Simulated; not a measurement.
# Collinear magnetic orders of GdFe2Si2, part 2 of 2

Does GdFe2Si2 prefer parallel or opposed moments?

Plane-wave spin-polarised DFT; first run at PBE with U = 6 eV on Gd f; each input names its own settings.

So far, largest site moment (μB): step 2 (run 1 (ferro +++)) 7.07.

In doubt: couplings from runs with rigid moments are approximate, which bears on exchange couplings and what follows from them.

### 3. Order 2, typed as antiferro q=(0,1/2,0) +−−++−

Level of this step: PBE with U = 6 eV on Gd f; plane-wave spin-polarised DFT, collinear, PAW, self-consistent single point; PAW set soft_1.

Wavevectors q are in fractions of the reciprocal vectors of the first cell as typed.

Now an order with opposed moments, at the same cutoff and smearing.

The cell is doubled to 10 atoms to hold this order.

File input.yaml:

```yaml
crystal:
  lattice:
    - [-1.9504315597, 1.9504315597, 4.949544915]
    - [3.9008631194, -3.9008631194, 9.89908983]
    - [1.9504315597, 1.9504315597, -4.949544915]
  atoms:
    - { symbol: Gd, position: [0.0, 0.0, 0.0], spin: 7.0 }
    - { symbol: Gd, position: [0.0, 0.5, 0.0], spin: -7.0 }
    - { symbol: Fe, position: [0.25, 0.375, 0.5], spin: -2.8 }
    - { symbol: Fe, position: [0.25, 0.875, 0.5], spin: 2.8 }
    - { symbol: Fe, position: [0.75, 0.125, 0.5], spin: 2.8 }
    - { symbol: Fe, position: [0.75, 0.625, 0.5], spin: -2.8 }
    - { symbol: Si, position: [0.36974007, 0.184870035, 0.0] }
    - { symbol: Si, position: [0.36974007, 0.684870035, 0.0] }
    - { symbol: Si, position: [0.63025993, 0.315129965, 0.0] }
    - { symbol: Si, position: [0.63025993, 0.815129965, 0.0] }
magnetization:
  spin_polarized: true
kpoints:
  mp_grid: { grid: [12, 6, 12] }
hamiltonian:
  xc: pbe
  hubbard:
    sites: [{ species: Gd, l: f, u_eff: 6.0 }]
    projectors: ortho-atomic
  pseudopotentials: { kind: paw, paw: { folder: soft_1 } }
scf:
  occupations: { method: fermi_dirac, width: 0.05 }
  lower_state_search: "off"
checkpoint:
  write: ground.run
  compress: false
  write_wavefunctions: false
  write_every: 100000
```

On the command line:

```bash
$ dft run input.yaml --threads 4 --pin off --max-ram 8192MiB --backend cpu --events-out ev --progress --plain --runs-dir out
```

Numbers of over 12 decimals in the logs are rounded to 6 here.

The log of the run:

```text
basis.fft_grid_basis auto: the FFT boxes are laid along the combinations [[1, 0, 1], [0, 1, 2], [0, 0, 1]] of the cell's own vectors, 3.901, 7.802 and 5.666 Å long. The dense box has 27×54×40 points. Along the cell's own vectors, as sized, it would have 40×80×40, 2.19 times as many. Of the 4 symmetry operations that the crystal satisfies within crystal.symmetry.tolerance (time reversal apart; of a slab, those that ke [...]
Engine: dft, aarch64-unknown-linux-gnu
Pseudopotentials: kind: paw
Pseudopotential: Gd, paw, valence charge 18, recommended cutoff 420 eV (normal), soft_1/Gd.paw
Pseudopotential: Fe, paw, valence charge 16, recommended cutoff 420 eV (normal), soft_1/Fe.paw
Pseudopotential: Si, paw, valence charge 4, recommended cutoff 420 eV (normal), soft_1/Si.paw
Functional definition: PBE
  parameter kappa = 0.804
  parameter beta = 0.066725
  exchange = pbe_x(kappa = kappa, mu = beta*pi^2/3)
  correlation = pbe_c(beta = beta)
Crystal: 10 atoms, lattice volume = 150.632 Å³
Basis set: ecut = 420 eV, 2987 PW (Γ), FFT grids on a1+a3, a2+2a3, a3
Bands: 85, of which v1, the nominal top of the filled ones, is band 58 counted from 1 (57 counted from 0)
Symmetry: 4 space group operations
Space group: C2/m (ITA 12), of the structure as read, at distance tolerance 5.3e-5 Å
Magnetic group: BNS 12.63 (UNI 70), of the structure as read, at distance tolerance 5.3e-5 Å
k-points: 242 of 864
Non-local potential: Gd, projectors of the file, l = 0: 3, l = 1: 2, l = 2: 2, l = 3: 3
Non-local potential: Fe, projectors of the file, l = 0: 3, l = 1: 2, l = 2: 3, l = 3: 1
Non-local potential: Si, projectors of the file, l = 0: 2, l = 1: 2, l = 2: 1
PAW form: soft (Blöchl's): semilocal exchange-correlation on the pseudo side does not see the compensation charge
PAW one-centre angular grid: Gd, 590 points (default); XC on 64 Gauss nodes
PAW one-centre angular grid: Fe, 590 points (default); XC on 64 Gauss nodes
PAW one-centre angular grid: Si, 110 points (default); XC on 64 Gauss nodes
Initial density: superposition of atomic densities (chi_scale 0.1, normalization cell, long waves kept (reshape's long-wave potential 0.00 eV rms))
Starting moments: Σ|m| = 25.2 μB on 6 of 10 sites
Starting magnetic order: antiferromagnet; a translation exchanges its spin sublattices: spin-degenerate at every k-point
Initial wavefunctions: pseudopotential atomic-orbital guess
Functional: x = pbe(κ = 0.804, μ = 0.219515), c = pbe(β = 0.066725)
SCF iter   1: F=—  HF=-39131.403789 eV  |F-HF|=—  |Δ(HF+E_count)|=         —  Δρ=1.87e-1 (↑1.87e-1 ↓1.87e-1)  dr2=1.37e1  dr2_m=4.40e1  M=0.000 μB ∫|m|=23.021 μB  β_m=0.30  ethr=3.10e-3  ⟨swp⟩=6.0  Hψ=82163  notcnv=0  defer=226
preconditioner: auto → Kerker (q_TF=auto, 2.612 Å⁻¹)  [metal: Δε(μ)=0.002 eV  Ē_g=9.953 eV  σ=0.050 eV  W_gap=0.01  n_scr=56 (ndim 8)  ℏωp=27.1 eV  f_vac=0.000  D(μ)=8.05/eV (n_scr^D=72)]
spin=Collinear: Kerker preconditioning applied to the charge; magnetization (m = ρ↑ − ρ↓) channel mixes plain (no charge-response kernel on spin).
SCF iter   2: F=—  HF=-39133.090927 eV  |F-HF|=—  |Δ(HF+E_count)|=    1.69e0  Δρ=1.37e-1 (↑1.37e-1 ↓1.37e-1)  dr2=5.20e0  dr2_m=2.52e1  M=0.000 μB ∫|m|=21.537 μB  β_m=0.30  ethr=3.10e-3  ⟨swp⟩=3.0  Hψ=39731  notcnv=0  defer=4049
SCF iter   3: F=—  HF=-39134.613104 eV  |F-HF|=—  |Δ(HF+E_count)|=    1.52e0  Δρ=9.83e-2 (↑9.83e-2 ↓9.83e-2)  dr2=1.35e0  dr2_m=1.30e1  M=0.000 μB ∫|m|=21.484 μB  β_m=0.30  ethr=3.10e-3  ⟨swp⟩=3.6  Hψ=32408  notcnv=0  defer=4095
SCF iter   4: F=—  HF=-39135.285058 eV  |F-HF|=—  |Δ(HF+E_count)|=   6.72e-1  Δρ=7.40e-2 (↑7.40e-2 ↓7.40e-2)  dr2=4.24e-1  dr2_m=7.51e0  M=0.000 μB ∫|m|=21.118 μB  β_m=0.30  ethr=1.16e-3  ⟨swp⟩=3.3  Hψ=35755  notcnv=0  defer=3938
SCF iter   5: F=—  HF=-39135.781421 eV  |F-HF|=—  |Δ(HF+E_count)|=   4.96e-1  Δρ=5.50e-2 (↑5.50e-2 ↓5.50e-2)  dr2=1.46e-1  dr2_m=4.15e0  M=0.000 μB ∫|m|=20.865 μB  β_m=0.30  ethr=3.66e-4  ⟨swp⟩=3.5  Hψ=25174  notcnv=0  defer=3946
SCF iter   6: F=—  HF=-39136.059232 eV  |F-HF|=—  |Δ(HF+E_count)|=   2.78e-1  Δρ=4.00e-2 (↑4.00e-2 ↓4.00e-2)  dr2=6.91e-3  dr2_m=2.20e0  M=0.000 μB ∫|m|=20.679 μB  β_m=0.30  ethr=1.26e-4  ⟨swp⟩=3.2  Hψ=37617  notcnv=0  defer=3985
SCF iter   7: F=—  HF=-39136.226115 eV  |F-HF|=—  |Δ(HF+E_count)|=   1.67e-1  Δρ=3.06e-2 (↑3.06e-2 ↓3.06e-2)  dr2=6.04e-3  dr2_m=1.29e0  M=0.000 μB ∫|m|=20.417 μB  β_m=0.30  ethr=5.96e-6  ⟨swp⟩=2.1  Hψ=33205  notcnv=0  defer=3985
Mixer restart at iter 7: flushing history
spin-set hold released at iteration 7 (site moments contracting): the magnetisation degrees of freedom join the quasi-Newton model from the next iteration; the mixer history was flushed
SCF iter   8: F=—  HF=-39136.327212 eV  |F-HF|=—  |Δ(HF+E_count)|=   1.01e-1  Δρ=2.40e-2 (↑2.40e-2 ↓2.40e-2)  dr2=4.20e-3  dr2_m=7.97e-1  M=0.000 μB ∫|m|=20.163 μB  β_m=0.65  ethr=5.21e-6  ⟨swp⟩=3.1  Hψ=30088  notcnv=0  defer=3981
SCF iter   9: F=—  HF=-39136.545522 eV  |F-HF|=—  |Δ(HF+E_count)|=   2.18e-1  Δρ=1.05e-2 (↑1.05e-2 ↓1.05e-2)  dr2=2.45e-1  dr2_m=8.78e-2  M=0.000 μB ∫|m|=19.187 μB  β_m=0.82  ethr=3.62e-6  ⟨swp⟩=4.5  Hψ=42298  notcnv=0  defer=3997
[...]
SCF iter  80: F=—  HF=-39136.620474 eV  |F-HF|=—  |Δ(HF+E_count)|=   2.08e-3  Δρ=9.99e-4 (↑9.99e-4 ↓9.99e-4)  dr2=7.20e-3  dr2_m=1.51e-4  M=0.000 μB ∫|m|=14.826 μB  β_m=0.00  ethr=2.54e-9  ⟨swp⟩=5.3  Hψ=63387  notcnv=0  defer=4093  recentre
[...]
SCF iter  82: F=—  HF=-39136.619910 eV  |F-HF|=—  |Δ(HF+E_count)|=   1.46e-3  Δρ=6.50e-4 (↑6.50e-4 ↓6.50e-4)  dr2=2.75e-3  dr2_m=1.21e-4  M=0.000 μB ∫|m|=14.788 μB  β_m=0.00  ethr=2.54e-9  ⟨swp⟩=5.0  Hψ=61595  notcnv=0  defer=4082
SCF iter  83: F=—  HF=-39136.619052 eV  |F-HF|=—  |Δ(HF+E_count)|=   8.58e-4  Δρ=5.55e-4 (↑5.55e-4 ↓5.55e-4)  dr2=2.13e-3  dr2_m=7.87e-5  M=0.000 μB ∫|m|=14.579 μB  β_m=0.00  ethr=2.54e-9  ⟨swp⟩=4.8  Hψ=56208  notcnv=0  defer=4082
SCF iter  84: F=—  HF=-39136.617477 eV  |F-HF|=—  |Δ(HF+E_count)|=   1.57e-3  Δρ=5.13e-4 (↑5.13e-4 ↓5.13e-4)  dr2=1.89e-3  dr2_m=6.23e-5  M=0.000 μB ∫|m|=15.310 μB  β_m=0.00  ethr=2.54e-9  ⟨swp⟩=5.6  Hψ=64951  notcnv=0  defer=4081
SCF iter  85: F=—  HF=-39136.615889 eV  |F-HF|=—  |Δ(HF+E_count)|=   1.59e-3  Δρ=7.26e-4 (↑7.26e-4 ↓7.26e-4)  dr2=3.51e-3  dr2_m=2.00e-4  M=0.000 μB ∫|m|=15.915 μB  β_m=0.00  ethr=2.54e-9  ⟨swp⟩=4.9  Hψ=62028  notcnv=0  defer=4094
Error: SIGTERM received: cancelled by the caller after 85 completed SCF iterations
```

Elapsed: 7.2 min, on 4 threads of Arm Neoverse V2, shared host; peak memory 4.2 GiB.

Residual by cycle:

cycle, log10 residual and a bar from the least value:
```
        1        1.1 ##############################
        9       -0.6 ###################
       16       -2.8 ######
       24       -2.9 #####
       32       -3.5 #
       39       -3.7 
       47       -3.0 #####
       54       -2.8 ######
       62       -2.9 #####
       70       -2.7 ######
       77       -2.7 ######
       85       -2.5 ########
```

The run was cut off at its time limit.

After 85 cycles the residual stands at 0.0035.

The program's message: “Error: SIGTERM received: cancelled by the caller after 85 completed SCF iterations”

### 4. Start 3: antiferro q=(0,0,1/2) +−+−−+

The density is converged from the given moments; the state reached depends on that start.

This order needs a doubled cell of 10 atoms.

input.yaml, the sections that differ from step 3:

```yaml
crystal:
  lattice:
    - [-1.9504315597, 1.9504315597, 4.949544915]
    - [1.9504315597, -1.9504315597, 4.949544915]
    - [3.9008631194, 3.9008631194, -9.89908983]
  atoms:
    - { symbol: Gd, position: [0.0, 0.0, 0.0], spin: 7.0 }
    - { symbol: Gd, position: [0.0, 0.0, 0.5], spin: -7.0 }
    - { symbol: Fe, position: [0.25, 0.75, 0.25], spin: 2.8 }
    - { symbol: Fe, position: [0.25, 0.75, 0.75], spin: -2.8 }
    - { symbol: Fe, position: [0.75, 0.25, 0.25], spin: -2.8 }
    - { symbol: Fe, position: [0.75, 0.25, 0.75], spin: 2.8 }
    - { symbol: Si, position: [0.36974007, 0.36974007, 0.0] }
    - { symbol: Si, position: [0.36974007, 0.36974007, 0.5] }
    - { symbol: Si, position: [0.63025993, 0.63025993, 0.0] }
    - { symbol: Si, position: [0.63025993, 0.63025993, 0.5] }
kpoints:
  mp_grid: { grid: [12, 12, 6] }
# magnetization, hamiltonian, scf, checkpoint: as in step 3
```

The log of the run:

```text
[...]
Crystal: 10 atoms, lattice volume = 150.632 Å³
Basis set: ecut = 420 eV, 2967 PW (Γ), FFT grids on a1+a2+a3, a2, −a1+a2
Bands: 85, of which v1, the nominal top of the filled ones, is band 58 counted from 1 (57 counted from 0)
Symmetry: 4 space group operations
[...]
k-points: 260 of 864
[...]
Starting moments: Σ|m| = 25.2 μB on 6 of 10 sites
[...]
Free energy (F): -39136.654748 eV
[...]
Internal energy: -39136.584683 eV  (E = F + TS)
E sigma→0 (E₀):  -39136.619715 eV
Entropy (-TS):   -0.070064 eV (-7.006 meV/atom)
Fermi energy:    14.586937 eV
[...]
Occupation matrices written to <dir>
[key lines of the parts left out:]
SCF converged after 19 iterations
Magnetization: 0.0000 μB (58.0000 up, 58.0000 down)
```

It took 85 s on 4 threads; peak memory 4.5 GiB; 5.6 min of CPU time.

Site moment by atom:

| atom | site moment (μB) |
| --- | --- |
| Gd1 | 7.07 |
| Gd2 | -7.07 |
| Fe3 | 0.69 |
| Fe4 | -0.69 |
| Fe5 | -0.69 |
| Fe6 | 0.69 |
| Si7 | 0.00 |
| Si8 | 0.00 |
| Si9 | 0.00 |
| Si10 | 0.00 |

The run ends antiferromagnetic, with moments up to 7.07 μB, 0.372 meV an atom below the first run in free energy.

### 5. Start 4: antiferro q=(1/2,1/2,1/2) +−+−−+

A self-consistent run from these starting moments shows which magnetic state they lead to.

This order needs a doubled cell of 10 atoms.

This run holds the same structure in another cell (a 5.666 → 11.332 Å, b 5.666 → 9.899 Å, c 11.332 → 3.901 Å, α 139.7 → 90.0°, β 139.7 → 69.9°, γ 58.3 → 29.1°).

input.yaml, the sections that differ from step 4:

```yaml
crystal:
  lattice:
    - [-3.9008631194, 3.9008631194, 9.89908983]
    - [0.0, 0.0, 9.89908983]
    - [0.0, 3.9008631194, 0.0]
  atoms:
    - { symbol: Gd, position: [0.0, 0.0, 0.0], spin: 7.0 }
    - { symbol: Gd, position: [0.5, 0.0, 0.0], spin: -7.0 }
    - { symbol: Fe, position: [0.5, 0.75, 0.5], spin: 2.8 }
    - { symbol: Fe, position: [0.0, 0.75, 0.5], spin: -2.8 }
    - { symbol: Fe, position: [0.0, 0.25, 0.5], spin: -2.8 }
    - { symbol: Fe, position: [0.5, 0.25, 0.5], spin: 2.8 }
    - { symbol: Si, position: [0.0, 0.36974007, 0.0] }
    - { symbol: Si, position: [0.5, 0.36974007, 0.0] }
    - { symbol: Si, position: [0.0, 0.63025993, 0.0] }
    - { symbol: Si, position: [0.5, 0.63025993, 0.0] }
kpoints:
  mp_grid: { grid: [6, 12, 12] }
# magnetization, hamiltonian, scf, checkpoint: as in step 4
```

The log of the run:

```text
[...]
Crystal: 10 atoms, lattice volume = 150.632 Å³
Basis set: ecut = 420 eV, 2985 PW (Γ)
Bands: 85, of which v1, the nominal top of the filled ones, is band 58 counted from 1 (57 counted from 0)
Symmetry: 8 space group operations
[...]
k-points: 172 of 864
[...]
Starting moments: Σ|m| = 25.2 μB on 6 of 10 sites
[...]
Free energy (F): -39136.615235 eV
[...]
Internal energy: -39136.527183 eV  (E = F + TS)
E sigma→0 (E₀):  -39136.571209 eV
Entropy (-TS):   -0.088052 eV (-8.805 meV/atom)
Fermi energy:    14.524372 eV
[...]
Occupation matrices written to <dir>
[key lines of the parts left out:]
SCF converged after 23 iterations
Magnetization: 0.0000 μB (58.0000 up, 58.0000 down)
```

Run time: 75 s. Hardware: 4 threads; peak memory 3.2 GiB.

The run ends antiferromagnetic, with moments up to 7.06 μB; some typed moments fell under 0.15 μB, 3.58 meV an atom above the first run in free energy.

### 6. Order 5, typed as antiferro q=(0,1/2,0) +−+−+−

This order needs a doubled cell of 10 atoms.

This run holds the same structure in another cell (a 11.332 → 5.666 Å, b 9.899 → 11.332 Å, c 3.901 → 5.666 Å, α 90.0 → 139.7°, β 69.9 → 139.7°, γ 29.1 → 58.3°).

input.yaml, the sections that differ from step 5:

```yaml
crystal:
  lattice:
    - [-1.9504315597, 1.9504315597, 4.949544915]
    - [3.9008631194, -3.9008631194, 9.89908983]
    - [1.9504315597, 1.9504315597, -4.949544915]
  atoms:
    - { symbol: Gd, position: [0.0, 0.0, 0.0], spin: 7.0 }
    - { symbol: Gd, position: [0.0, 0.5, 0.0], spin: -7.0 }
    - { symbol: Fe, position: [0.25, 0.375, 0.5], spin: 2.8 }
    - { symbol: Fe, position: [0.25, 0.875, 0.5], spin: -2.8 }
    - { symbol: Fe, position: [0.75, 0.125, 0.5], spin: 2.8 }
    - { symbol: Fe, position: [0.75, 0.625, 0.5], spin: -2.8 }
    - { symbol: Si, position: [0.36974007, 0.184870035, 0.0] }
    - { symbol: Si, position: [0.36974007, 0.684870035, 0.0] }
    - { symbol: Si, position: [0.63025993, 0.315129965, 0.0] }
    - { symbol: Si, position: [0.63025993, 0.815129965, 0.0] }
kpoints:
  mp_grid: { grid: [12, 6, 12] }
# magnetization, hamiltonian, scf, checkpoint: as in step 5
```

The log of the run:

```text
[...]
Crystal: 10 atoms, lattice volume = 150.632 Å³
Basis set: ecut = 420 eV, 2987 PW (Γ), FFT grids on a1+a3, a2+2a3, a3
Bands: 85, of which v1, the nominal top of the filled ones, is band 58 counted from 1 (57 counted from 0)
Symmetry: 2 space group operations
[...]
k-points: 242 of 864 (time reversal used)
[...]
Free energy (F): -39136.622475 eV
[...]
Internal energy: -39136.533684 eV  (E = F + TS)
E sigma→0 (E₀):  -39136.578079 eV
Entropy (-TS):   -0.088791 eV (-8.879 meV/atom)
Fermi energy:    14.536374 eV
[...]
Occupation matrices written to <dir>
[key lines of the parts left out:]
SCF converged after 42 iterations
Magnetization: 0.0000 μB (58.0000 up, 58.0000 down)
```

It took 4.8 min on 4 threads; peak memory 4.1 GiB.

The run ends antiferromagnetic, with moments up to 7.07 μB; some typed moments turned over, 2.86 meV an atom above the first run in free energy.

### 7. Order 6, typed as antiferro q=(0,0,1/2) +−+−+−

This order needs a doubled cell of 10 atoms.

input.yaml, the sections that differ from step 6:

```yaml
crystal:
  lattice:
    - [-1.9504315597, 1.9504315597, 4.949544915]
    - [1.9504315597, -1.9504315597, 4.949544915]
    - [3.9008631194, 3.9008631194, -9.89908983]
  atoms:
    - { symbol: Gd, position: [0.0, 0.0, 0.0], spin: 7.0 }
    - { symbol: Gd, position: [0.0, 0.0, 0.5], spin: -7.0 }
    - { symbol: Fe, position: [0.25, 0.75, 0.25], spin: 2.8 }
    - { symbol: Fe, position: [0.25, 0.75, 0.75], spin: -2.8 }
    - { symbol: Fe, position: [0.75, 0.25, 0.25], spin: 2.8 }
    - { symbol: Fe, position: [0.75, 0.25, 0.75], spin: -2.8 }
    - { symbol: Si, position: [0.36974007, 0.36974007, 0.0] }
    - { symbol: Si, position: [0.36974007, 0.36974007, 0.5] }
    - { symbol: Si, position: [0.63025993, 0.63025993, 0.0] }
    - { symbol: Si, position: [0.63025993, 0.63025993, 0.5] }
kpoints:
  mp_grid: { grid: [12, 12, 6] }
# magnetization, hamiltonian, scf, checkpoint: as in step 6
```

The log of the run:

```text
[...]
Crystal: 10 atoms, lattice volume = 150.632 Å³
Basis set: ecut = 420 eV, 2967 PW (Γ), FFT grids on a1+a2+a3, a2, −a1+a2
Bands: 85, of which v1, the nominal top of the filled ones, is band 58 counted from 1 (57 counted from 0)
Symmetry: 4 space group operations
[...]
k-points: 154 of 864 (time reversal used)
[...]
Free energy (F): -39136.644319 eV
[...]
Internal energy: -39136.567555 eV  (E = F + TS)
E sigma→0 (E₀):  -39136.605937 eV
Entropy (-TS):   -0.076764 eV (-7.676 meV/atom)
Fermi energy:    14.574922 eV
[...]
Occupation matrices written to <dir>
[key lines of the parts left out:]
SCF converged after 21 iterations
Magnetization: 0.0000 μB (58.0000 up, 58.0000 down)
```

Wall time 1.7 min (4 threads); peak memory 2.8 GiB.

The run ends antiferromagnetic, with moments up to 7.07 μB, 0.671 meV an atom above the first run in free energy.

### 8. Ranking

Lowest of the starts tried; no proof of the ground state; «order kept» is no where a typed moment turned over or fell under 0.15 μB. Ranking, by row:

| typed order | final state | order kept | energy over the lowest (meV an atom) | energy (meV a magnetic atom) | largest moment (μB) | net moment (μB a cell) | atoms |
| --- | --- | --- | --- | --- | --- | --- | --- |
| antiferro q=(0,0,1/2) +-+--+ | antiferromagnetic | yes | 0 | 0 | 7.071 | 0 | 10 |
| ferro +++ | ferromagnetic | yes | 0.372 | 0.62 | 7.073 | 8.216 | 5 |
| antiferro q=(0,0,1/2) +-+-+- | antiferromagnetic | yes | 1.043 | 1.738 | 7.07 | 0 | 10 |
| antiferro q=(0,1/2,0) +-+-+- | antiferromagnetic | no | 3.227 | 5.379 | 7.072 | 0 | 10 |
| antiferro q=(1/2,1/2,1/2) +-+--+ | antiferromagnetic | no | 3.951 | 6.585 | 7.062 | 0 | 10 |

### 9. Check by the couplings

Couplings from a run on the lowest state (rigid moments), the nearest shells, then any above a tenth of the largest J:

| pair | distance (Å) | mean J (meV) | range within the shell (meV) |
| --- | --- | --- | --- |
| Gd–Gd | 3.90 | -0.0231 | 0 |
| Gd–Gd | 5.52 | 0.0664 | 0.020 |
| Gd–Gd | 5.67 | 0.158 | 0.011 |
| Gd–Gd | 7.80 | -0.0189 | 0 |
| Gd–Gd | 7.91 | 0.0154 | 0.0061 |
| Gd–Gd | 8.72 | -8.4e-4 | 0 |
| Gd–Gd | 9.64 | 0.00647 | 0.012 |
| Gd–Gd | 9.90 | 0.00589 | 0 |
| Gd–Gd | 10.64 | -0.0263 | 0 |

With E = −Σ J e·e over ordered pairs, summed pair by pair out to 11.33 Å, the orders cost (meV a magnetic atom):

| typed order | self-consistent | from the couplings |
| --- | --- | --- |
| antiferro q=(0,0,1/2) +-+--+ | 0.0 | 0.0 |
| ferro +++ | 0.6 | -0.3 |
| antiferro q=(0,0,1/2) +-+-+- | 1.7 | 0.0 |

### 10. Summary of results

```json
{"lowest state found": "antiferromagnetic (typed antiferro q=(0,0,1/2) +−+−−+)", "largest site moment in that state": "7.07 μB", "net moment a cell in that state": "0 μB", "next state": "ferromagnetic, 0.620 meV a magnetic atom higher"}
```

**Reading.** Of the runs that finished, the antiferromagnetic state from the start «antiferro q=(0,0,1/2) +−+−−+» lies lowest, with moments up to 7.07 μB, 0.62 meV a magnetic atom below the next, a ferromagnetic state. The two lowest states lie so close that the mesh, the functional or spin–orbit coupling could swap them. 2 of 5 starts lost or turned typed moments, so their energies belong to the state reached, not the one typed. A coupling run on the lowest state with moments reads a negative rotation (-1.8 meV a cell at q = (0.17, 0.17, -0.33) of its cell, a point of a coarse mesh), so another order, collinear or not, may lie lower; for orders in the ranking the self-consistent energies outweigh this reading. The couplings rank the orders otherwise than the self-consistent runs; why was not tested. Not in the ranking, since the run did not finish: «antiferro q=(0,1/2,0) +−−++−». These are free energies at a smearing of 0.05 eV; extrapolated to zero width the step to the next state is 1.58 meV a magnetic atom.

**Limits.** Only free energies at a smearing of 0.05 eV are compared; with states at the Fermi level the differences shift at zero width. Only 5 distinct end states were reached, which is no proof of the ground state: further patterns and wavevectors are not in the ranking. The cell is a computed entry of a database, at its computed volume; whether it is the phase that this substance takes at low temperature was not checked, so the results belong to this structure alone. The program's own search for lower states was off in the run that this rests on. The 4f shell is half filled, so it carries no orbital moment to first order.

[Logs and program files are shortened in this print: banners, set-up blocks, solver, clock and traceback lines can be left out without a mark of their own.]

[Logs are printed without paths, hosts, clocks, repeated set-up lines and the standing remarks that a program may print on its own settings, such as how far it seeks lower states.]

[Hosts, paths, dates, database ids (printed as entryN), source tags and the programs' standing remarks are cut or masked in the printed files.]

[Where a cell is said to come from a database of computed structures, the database is the Materials Project.]
